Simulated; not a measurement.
# GdBi: which magnetic order is lowest

Aim: find out whether GdBi carries moments, and which collinear order costs least.

Method: PBEsol with U = 3.6 eV on Gd f; plane-wave spin-polarised DFT, collinear, default PAW files, self-consistent single point.

### Step 1. The structure

The structure is cubic, space group Fm-3m (No. 225). Conventional cell: a = 6.388 Å, b = 6.388 Å, c = 6.388 Å, α = 90.00°, β = 90.00°, γ = 90.00°. Gd has 6 Bi at 3.19 Å nearest. Nearest to Bi lie 6 Gd at 3.19 Å. Farther neighbours are not listed.

### Step 2. Start 1: ferro +

The density is converged from the given moments; the state reached depends on that start.

All moments start parallel, the simplest order.

input.yaml reads:

```yaml
crystal:
  lattice:
    - [0.0, 3.1941487437, 3.1941487437]
    - [3.1941487437, 0.0, 3.1941487437]
    - [3.1941487437, 3.1941487437, 0.0]
  atoms:
    - { symbol: Gd, position: [0.0, 0.0, 0.0], spin: 7.0 }
    - { symbol: Bi, position: [0.5, 0.5, 0.5] }
magnetization:
  spin_polarized: true
kpoints:
  mp_grid: { grid: [12, 12, 12] }
hamiltonian:
  xc: pbesol
  hubbard: { sites: [{ species: Gd, l: f, u_eff: 3.6 }] }
scf:
  occupations: { method: fermi_dirac, width: 0.1 }
  lower_state_search: "off"
checkpoint:
  write: ground.run
  compress: false
  write_wavefunctions: false
  write_every: 100000
```

Run with:

```bash
$ dft run input.yaml --threads 2 --pin off --max-ram 5120MiB --backend cpu --events-out ev --progress --plain --runs-dir out
```

Planned after this: order 2, typed as antiferro q=(0,0,1/2) +−; order 3, typed as antiferro q=(0,1/2,1/2) +−; energies of the orders; check by the couplings. Settings of the main run: cutoff 420 eV, 12×12×12 k-mesh, Fermi-Dirac occupations, smearing width 0.1 eV, search for lower states off, start orbitals atoms.

In doubt: couplings from runs with rigid moments are approximate, which bears on exchange couplings and what follows from them.

Q: Predict the largest site moment in that state and net moment a cell in that state.

Of the runs that finished, the antiferromagnetic state from the start «antiferro q=(0,0,1/2) +−» lies lowest, with moments up to 7.10 μB, 6.7 meV a magnetic atom below the next, another antiferromagnetic state. The moments on Gd change by no more than 1 % between the orders, so they keep their size. The couplings rank the orders as the self-consistent runs do; the largest miss is 0.451 meV, on an order at 9.85 meV.

- lowest state found: antiferromagnetic (started as antiferro q=(0,0,1/2) +−)
- largest site moment in that state: 7.10 μB
- net moment a cell in that state: 0 μB
- next state: antiferromagnetic, 6.72 meV a magnetic atom higher

Wall times in the study that this comes from, which may hold more runs than are used here (PBEsol+U, spin-polarised, GdBi, cutoff 420 eV), all on 2 threads of Arm Neoverse V2, shared host:

| run | atoms | k-mesh | wall time |
| --- | --- | --- | --- |
| SCF | 2 | 12×12×12 | 9.6 s |
| SCF | 4 | 12×12×6 | 27 s |
| SCF | 4 | 12×6×12 | 26 s |
| SCF, exchange couplings and bands, from a saved state | 4 | 12×12×6 | 4.4 min |

Each time is that of one step. Some steps read the files of earlier runs, which need not all be listed here.

[Logs and program files are shortened in this print: banners, set-up blocks, solver, clock and traceback lines can be left out without a mark of their own.]

[Logs are printed without paths, hosts, clocks, repeated set-up lines and the standing remarks that a program may print on its own settings, such as how far it seeks lower states.]

[Hosts, paths, dates, database ids (printed as entryN), source tags and the programs' standing remarks are cut or masked in the printed files.]

[Where a cell is said to come from a database of computed structures, the database is the Materials Project.]
